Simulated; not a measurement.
# ZnS (Wurtzite-2H, P6_3mc): ε0 along the axis against strain, fitted and tested on a withheld row

The database entry behind the starting cell differs from later determinations by our own check (about 0.4 % short), so it need not match the best structure at ambient conditions.

System: ZnS (Wurtzite-2H, P6_3mc), 2 S and 2 Zn in the cell. From the study “ZnS (Wurtzite-2H, P6_3mc): modes against biaxial strain in the (0001) plane, that of a and b”.

Method: DFT LDA, scalar-relativistic, plane waves, PAW; PAW set soft_1. Settings shared by all rows: cutoff 420 eV. The PAW files were made for PBE; the program adapts parts of them to the functional of the run, but their partial waves stay those of PBE, an approximation that was not tested in this session. Only the zone centre was solved, so an instability at another wavevector cannot show here.

Stress is positive in compression; energies are extrapolated to zero smearing, and E0 is that at rest; the axis is the normal of the plane; the edges not held and the atoms are relaxed in each cell.

Results; the value marked ? is withheld:

| strain (%) | ε0 along the axis |
| --- | --- |
| -4 | 8.9779 |
| -3 | 8.9449 |
| -2 | ? |
| -1 | 8.9373 |
| 0 | 8.9573 |
| 1 | 8.9908 |
| 2 | 9.0351 |
| 3 | 9.0891 |
| 4 | 9.1539 |

What ε0 along the axis should the row at strain = -2 % hold? Fit a suitable law to the other rows.

**Law.** No simple law fixes how ε0 follows the strain; it is smooth while the state stays the same, so a cubic is fitted. In symbols, ε0 = c0 + c1 x + c2 x² + c3 x³, x in %.

**Fit.** Least squares on 8 rows gives c0 = 8.95697, c1 = 0.026769, c2 = 0.0067755 and c3 = -2.9901e-4.

| strain (%) | computed | fit | computed − fit |
| --- | --- | --- | --- |
| -4 | 8.9779 | 8.97744 | 0.00046 |
| -3 | 8.9449 | 8.94572 | -0.00082 |
| -1 | 8.9373 | 8.93728 | 0.00002 |
| 0 | 8.9573 | 8.95697 | 0.00033 |
| 1 | 8.9908 | 8.99022 | 0.00058 |
| 2 | 9.0351 | 9.03522 | -0.00012 |
| 3 | 9.0891 | 9.09018 | -0.00108 |
| 4 | 9.1539 | 9.15332 | 0.00058 |

At zero strain ε0 changes by 0.299 % for each percent of strain.

**Prediction.** At strain = -2 % the law predicts 8.93293. The computed value is 8.9336, 0.00067 above the prediction (under 0.1 % of it). The row lies between fitted rows, so this is an interpolation. The miss is about equal to the rms residual of the fit, 0.00060.

Measured cost of this study's runs, whether or not they are used above (LDA, ZnS, 4 atoms, cutoff 420 eV), all on 8 threads of Intel Xeon at 2.70GHz, shared host:

| run | k-mesh | runs | wall time |
| --- | --- | --- | --- |
| cell relaxation | 9×9×6 | 1 | 13 s |
| cell relaxation | 12×12×8 | 9 | 7 to 21 s each |
| DFPT phonons | 12×12×8 | 9 | 94 s to 2.3 min each |

[Hosts, paths, dates, database ids (printed as entryN), source tags and the programs' standing remarks are cut or masked in the printed files.]
